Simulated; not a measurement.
# The antisite C_Si in SiC (F-43m) at charge 0, part 2 of 2

Aim: the structure, spin and electronic states of C_Si in SiC (F-43m) with charge 0. The model is a cell of 54 host atoms with 1 Si taken out and 1 C put in.

Plane-wave PAW DFT, r2SCAN; relaxation and single points of a defect supercell.

So far. Step 2 (Relaxation, r2SCAN): Among the atoms that came to bonding distance: C18–C35 1.70 Å (from 1.89); C30–C35 1.70 Å (from 1.89); C34–C35 1.70 Å (from 1.89).

### Step 3. Single point on the relaxed structure

Level of this step: plane-wave PAW DFT, r2SCAN; single point of a neutral defect supercell on the structure relaxed with r2SCAN; PAW set soft_1.

This run also reports how far each state near the gap is spread.

Input file q0.point/input.yaml:

```yaml
crystal:
  checkpoint: "../q0.relax.run"
  host: checkpoint
basis:
  ecutwfc: 500
  xc_grid: 2
hamiltonian:
  xc: r2scan
  pseudopotentials: { kind: paw, paw: { folder: soft_1 } }
kpoints:
  mp_grid: { grid: [2, 2, 2], shift: [0.5, 0.5, 0.5] }
scf:
  occupations: { method: fixed }
  max_iter: 80
output:
  forces: true
  eigenvalues: true
  charged_corrections:
    epsilon: 7.06
    static_epsilon: 10.43
    defect_position: [0.333333, 0.666667, 0.666667]
  eigenstates: { localisation: true }
  populations: true
  band_densities: [{ bands: [v1, v1] }, { bands: [c1, c1] }]
  write_density: true
  write_potential: true
  volumetric_format: npy
checkpoint:
  read: "../q0.relax.run"
  write: "../q0.point.run"
  compress: false
  write_wavefunctions: false
  write_every: 100000
```

On the command line:

```bash
dft run input.yaml --threads 4 --pin off --max-ram 7536MiB --backend cpu --events-out ev --progress --plain --runs-dir out
```

Numbers of over 12 decimals in the logs are rounded to 6 here.

What it wrote:

```text
[...]
Warning: at least one further symmetry operation maps every atom of the structure, as the run holds it, onto an atom to within 2.41e-5 (fractional), and is not used: no operation is sought that the atoms, as the run holds them, miss by more than 2.00e-5, [...]
crystal.checkpoint: the structure is that of <dir>, a `relax` run, at its step 5: its result, under r2scan at a charge of 0 e; 54 atoms read, 0 with a starting moment; crystal.structure_sha256 for this input is
[...]
Crystal: 54 atoms, lattice volume = 558.142 Å³
Basis set: ecut = 500 eV, 14163 PW (Γ), exchange–correlation on 144×144×144 points (8 copies of the dense FFT grid, shifted against one another)
Bands: 162, of which v1, the nominal top of the filled ones, is band 108 counted from 1 (107 counted from 0)
Symmetry: 1 space group operations
[...]
k-points: 4 of 8 (time reversal used)
[...]
SCF iter   1: F=—  HF=-23674.411218 eV  |F-HF|=—  |Δ(HF+E_count)|=         —  Δρ=2.41e-6  dr2=2.70e-8  dr2_τ=5.38e-10  ethr=3.96e-11  ⟨swp⟩=3.0  Hψ=1521  notcnv=0
[...]
SCF iter   2: F=-23674.411218 eV  HF=-23674.411218 eV  |F-HF|=6.74e-9  |Δ(HF+E_count)|=   1.12e-8  Δρ=1.55e-6  dr2=1.13e-8  dr2_τ=2.06e-10  ethr=1.25e-11  ⟨swp⟩=7.0  Hψ=3122  notcnv=0
SCF 1 converged in 2 iterations: F = -23674.411218 eV  dr2 = 1.13e-8
[...]
SCF converged after 2 iterations
Free energy (F): -23674.411218 eV
[...]
Internal energy: -23674.411218 eV  (E = F + TS)
E sigma→0 (E₀):  -23674.411218 eV
Fermi energy:    9.185926 eV
[...]
--- Forces (eV/Å), atoms counted from 1 ---
  atom   1  Si    -0.00135496    -0.00013918     0.00003967
  atom   2  C      0.00045560    -0.00096588    -0.00056844
  [... 2 atoms left out ...]
  atom   5  Si     0.00244623    -0.00148114    -0.00152751
  [... 12 atoms left out ...]
  atom  18  C     -0.00282831     0.00207179     0.00173761
  [... 2 atoms left out ...]
  atom  21  Si    -0.00226176    -0.00117010     0.00120148
  [... 1 atom left out ...]
  atom  23  Si     0.00235514     0.00080703     0.00151891
  [... 6 atoms left out ...]
  atom  30  C      0.00223857    -0.00113923     0.00407781
  [... 2 atoms left out ...]
  atom  33  Si    -0.00105353    -0.00129602     0.00239330
  atom  34  C      0.00167452     0.00437564    -0.00256887
  atom  35  C      0.00194370    -0.00120598    -0.00007619
  atom  36  C     -0.00477075    -0.00166277    -0.00255386
  [... 14 atoms left out ...]
  atom  51  Si    -0.00100501    -0.00204620     0.00151714
  [... 3 atoms left out ...]
  max |Σ_I F_I| component: 1.99e-3 eV/Å
--- Band table (eV) ---
[...]
[... further k-points left out ...]
--- Löwdin populations: 54 sites ---
  site symbol       q [e]
     0     Si      2.9467
     1      C      4.9708
  [... 2 atoms left out ...]
     4     Si      2.9758
  [... 12 atoms left out ...]
    17      C      4.6922
  [... 2 atoms left out ...]
    20     Si      2.9758
  [... 1 atom left out ...]
    22     Si      2.9760
  [... 6 atoms left out ...]
    29      C      4.6922
  [... 2 atoms left out ...]
    32     Si      2.9759
    33      C      4.6922
    34      C      3.8974
    35      C      4.6929
  [... 14 atoms left out ...]
    50     Si      2.9758
  [... 3 atoms left out ...]
  spilling = 0.009756 (of n_electrons = 216.000000)
--- Band densities, each state counted as filled ---
  window                                       electrons  max residual (eV)  cut levels
  bands: [v1, v1]                               2.000000             1.6e-9           1
  bands: [c1, c1]                               2.000000             2.2e-5           0
```

The job ended after 26 s (4 threads of Intel Xeon Platinum 8259CL at 2.50GHz (Skylake/Cascade Lake), shared host; peak memory 2.4 GiB).

States next to the filling edge at the first k-point, on the run's own zero (eigenstates.tsv). The participation number counts the atoms that a state is spread over, of 54; bands count from 0.

```tsv
spin	band	energy (eV)	occupation	participation	largest share on	share
both	102	8.435	2.00	37.2	C34	0.04
both	103	8.537	2.00	40.3	C18	0.04
both	104	8.643	2.00	39.9	C36	0.05
both	105	8.643	2.00	39.9	C36	0.05
both	106	9.186	2.00	40.3	C36	0.04
both	107	9.186	2.00	40.3	C36	0.04
both	108	12.038	0.00	49.0	C35	0.03
both	109	12.104	0.00	49.8	Si5	0.03
both	110	12.104	0.00	49.8	Si13	0.03
both	111	12.354	0.00	36.4	C35	0.08
both	112	12.875	0.00	50.9	Si5	0.03
```

Under r2SCAN at the first k-point of a 2×2×2 shifted mesh, the highest filled state is spread over 40 of 54 atoms, and the lowest empty one, 2.85 eV above it, is spread over 49 of 54 atoms.

Valence electrons by atom (Löwdin), nearest atoms first, with the excess over far atoms of the same element, which can also hold differences between inequivalent host sites (the log counts sites from 0):

```tsv
atom	distance from the centre (Å)	electrons	excess
C35	0.01	3.897	-1.066
C34	1.70	4.692	-0.271
C36	1.70	4.693	-0.271
C18	1.70	4.692	-0.271
C30	1.71	4.692	-0.271
Si21	3.04	2.976	0.026
Si51	3.04	2.976	0.026
Si33	3.04	2.976	0.026
```

Smooth density of the highest filled band in the ac plane at fractional y = 0.667, through the centre, with atoms of Si and C within 0.45 Å of it.

Values in units of 1e-2 Å⁻³, 13 rows by 16 columns, each cell a mean:
```
0.3 0.2 0.1 0.1 0.1 0.3 0.3 0.1 0.1 0.1 0.1 0.2 0.1 0.1 0.1 0.1
0.8 1.3 0.5 0.1 0.1 0.9 1.3 0.5 0.1 0.0 0.3 0.8 0.6 0.1 0.0 0.1
0.3 1.6 1.9 0.5 0.1 0.4 1.8 1.9 0.7 0.1 0.1 0.5 1.2 0.8 0.2 0.1
0.1 0.2 1.2 1.1 0.8 0.3 0.3 1.5 1.6 0.7 0.1 0.1 0.5 1.1 0.7 0.2
0.1 0.1 0.1 0.3 0.3 0.7 0.4 0.2 0.5 0.4 0.1 0.1 0.1 0.2 0.3 0.1
0.7 0.6 0.1 0.0 0.1 0.6 1.0 0.3 0.1 0.0 0.3 0.8 0.4 0.1 0.0 0.2
0.6 1.3 0.8 0.2 0.1 0.3 1.4 1.7 0.6 0.1 0.2 0.8 1.2 0.6 0.1 0.1
0.1 0.5 1.3 0.9 0.2 0.1 0.3 1.5 1.5 0.6 0.1 0.1 0.7 1.3 0.8 0.1
0.1 0.1 0.3 0.6 0.3 0.1 0.1 0.2 0.5 0.4 0.1 0.1 0.1 0.5 0.6 0.2
0.6 0.4 0.1 0.1 0.1 0.3 0.4 0.1 0.0 0.1 0.2 0.4 0.2 0.1 0.1 0.1
0.8 1.3 0.5 0.1 0.1 0.4 1.1 0.7 0.2 0.0 0.2 0.8 0.9 0.3 0.0 0.1
0.2 0.8 1.3 0.7 0.1 0.1 0.6 1.2 0.8 0.2 0.1 0.3 1.1 1.0 0.4 0.1
0.0 0.1 0.6 0.8 0.4 0.1 0.1 0.3 0.7 0.5 0.1 0.0 0.2 0.6 0.6 0.2
```
Columns run along a (9.2 Å), rows up along c (9.2 Å). Atoms in or near the plane, at fractional coordinates: Si at (0.00, 0.00), Si at (0.00, 0.33), Si at (0.00, 0.67), Si at (0.33, 0.00), Si at (0.33, 0.34), C at (0.33, 0.67), Si at (0.67, 0.00), Si at (0.66, 0.34), Si at (0.66, 0.67).

Smooth density of the lowest empty band in the ac plane at fractional y = 0.667, through the centre, with atoms of Si and C within 0.45 Å of it.

Values in units of 1e-2 Å⁻³, 13 rows by 16 columns, each cell a mean:
```
0.2 0.5 0.7 0.7 0.8 0.3 0.3 0.5 0.5 0.6 0.4 0.2 0.4 0.5 0.6 0.6
0.3 0.3 0.6 0.6 0.6 0.4 0.2 0.3 0.5 0.6 0.5 0.2 0.3 0.5 0.6 0.5
0.2 0.3 0.5 0.3 0.3 0.3 0.3 0.3 0.3 0.5 0.4 0.3 0.3 0.3 0.4 0.5
0.1 0.2 0.3 0.2 0.8 0.9 0.4 0.3 0.2 0.2 0.2 0.2 0.4 0.3 0.2 0.3
0.1 0.4 0.4 0.3 1.1 1.6 0.9 0.3 0.4 0.7 0.4 0.3 0.6 0.6 0.6 0.5
0.3 0.3 0.6 0.5 0.4 0.5 0.3 0.3 0.5 0.7 0.7 0.2 0.5 0.7 0.7 0.7
0.3 0.2 0.4 0.6 0.5 0.3 0.3 0.4 0.5 0.7 0.6 0.3 0.3 0.5 0.6 0.5
0.2 0.2 0.2 0.3 0.4 0.3 0.2 0.3 0.3 0.4 0.4 0.2 0.2 0.3 0.3 0.4
0.1 0.3 0.4 0.4 0.4 0.1 0.2 0.3 0.3 0.4 0.2 0.2 0.4 0.4 0.4 0.3
0.3 0.4 0.6 0.7 0.7 0.4 0.3 0.5 0.6 0.7 0.5 0.2 0.5 0.6 0.7 0.7
0.4 0.3 0.5 0.7 0.7 0.5 0.2 0.3 0.5 0.5 0.4 0.3 0.4 0.6 0.7 0.6
0.3 0.3 0.3 0.4 0.7 0.5 0.3 0.3 0.3 0.4 0.4 0.3 0.4 0.4 0.5 0.5
0.1 0.2 0.3 0.3 0.3 0.2 0.2 0.3 0.3 0.3 0.2 0.2 0.3 0.3 0.3 0.2
```
Columns run along a (9.2 Å), rows up along c (9.2 Å). Atoms in or near the plane, at fractional coordinates: Si at (0.00, 0.00), Si at (0.00, 0.33), Si at (0.00, 0.67), Si at (0.33, 0.00), Si at (0.33, 0.34), C at (0.33, 0.67), Si at (0.67, 0.00), Si at (0.66, 0.34), Si at (0.66, 0.67).

Valence density in the ac plane at fractional y = 0.667, through the centre, with atoms of Si and C within 0.45 Å of it. It is the smooth field of the valence electrons, not physical close to the nuclei.

Ten even steps from '0' (0.1 e/Å³) to '9' (1.5 e/Å³), each cell a mean:
```
00111111001110111001110110
12210001122100001222100001
23320000133210000233210000
13542000135420000135420000
23664211136642101235642101
24676443445764311235654211
13455568886555421134444320
01332348997422320012222220
00111114897311111001110111
22210001477310001122100001
24320000145310000233210001
24531000135531000235420001
24653211136753211235642101
24565421235665321245654311
13444431023444321134444320
01222221001221220012222220
00111111001110011001110110
22210000122100001222100001
24320000133310000233200001
24531000124421000134420000
24653210135653101235642101
24665321134665321235654211
13444431124444421134444320
01222221002222220012222220
```
Columns run along a (9.2 Å), rows up along c (9.2 Å). Atoms in or near the plane, at fractional coordinates: Si at (0.00, 0.00), Si at (0.00, 0.33), Si at (0.00, 0.67), Si at (0.33, 0.00), Si at (0.33, 0.34), C at (0.33, 0.67), Si at (0.67, 0.00), Si at (0.66, 0.34), Si at (0.66, 0.67).

From the caveats of place-levels on the r2SCAN run of this state at a 2×2×2 shifted mesh, each cut to its opening words:

- charge 0: its alignment with the host at atomic sites is doubtful: the mean over the far sites moves by -0.1601 eV from their farther parts to their nearer, more than [...]

### Step 4. Summary of results

* charge: 0
* total moment: none, the run has no spin polarisation
* energy gained in the first finished relaxation of this state as set up: 2.85 eV, from the randomly displaced start
* largest displacement from the ideal sites: 0.18 Å
* neighbours of C35: C 1.70, C 1.70, C 1.70, C 1.70, Si 3.05, Si 3.05, Si 3.05, Si 3.05, Si 3.05, Si 3.05, Si 3.05, Si 3.05, Si 3.05, Si 3.05 Å
* move of C35 off its site: 0.00 Å
* highest filled state at the first k-point: spread over 40 of 54 atoms
* lowest empty state at the first k-point: 2.85 eV above it, spread over 49 of 54 atoms

What this shows: At charge 0 the cell relaxes by 2.85 eV from its start (a figure that depends in part on that start) in its first finished relaxation; after the last one (r2SCAN) atoms stand up to 0.18 Å from the ideal sites; at the first k-point the highest filled state is spread over 40 of 54 atoms and the lowest empty one lies 2.85 eV above it. place-levels (r2SCAN) holds charge 0 at 0 μB, and puts (+1/0) at -0.02 eV (with band filling) (no change of the lowest state) and (0/−1) at 1.76 eV (with band filling) (no change of the lowest state) above the valence top, with a gap of 1.71 eV. The energy fell by 2.850 eV from the randomly displaced start; against the sites as typed, C18 ends farthest off, by 0.18 Å, once the mean shift is taken out. Limits: r2SCAN makes the gap too small and tends to spread out bound carriers.

[Logs are printed without paths, hosts, clocks, repeated set-up lines and the standing remarks that a program may print on its own settings, such as how far it seeks lower states.]

[Hosts, paths, dates, database ids (printed as entryN), source tags and the programs' standing remarks are cut or masked in the printed files.]

[A defect's name tells the site on which it was built; relaxed atoms can leave that site.]

[For some hosts the program warned that the k-mesh of the response run may be too coarse for force constants and the static dielectric constant; such warnings are not shown here.]
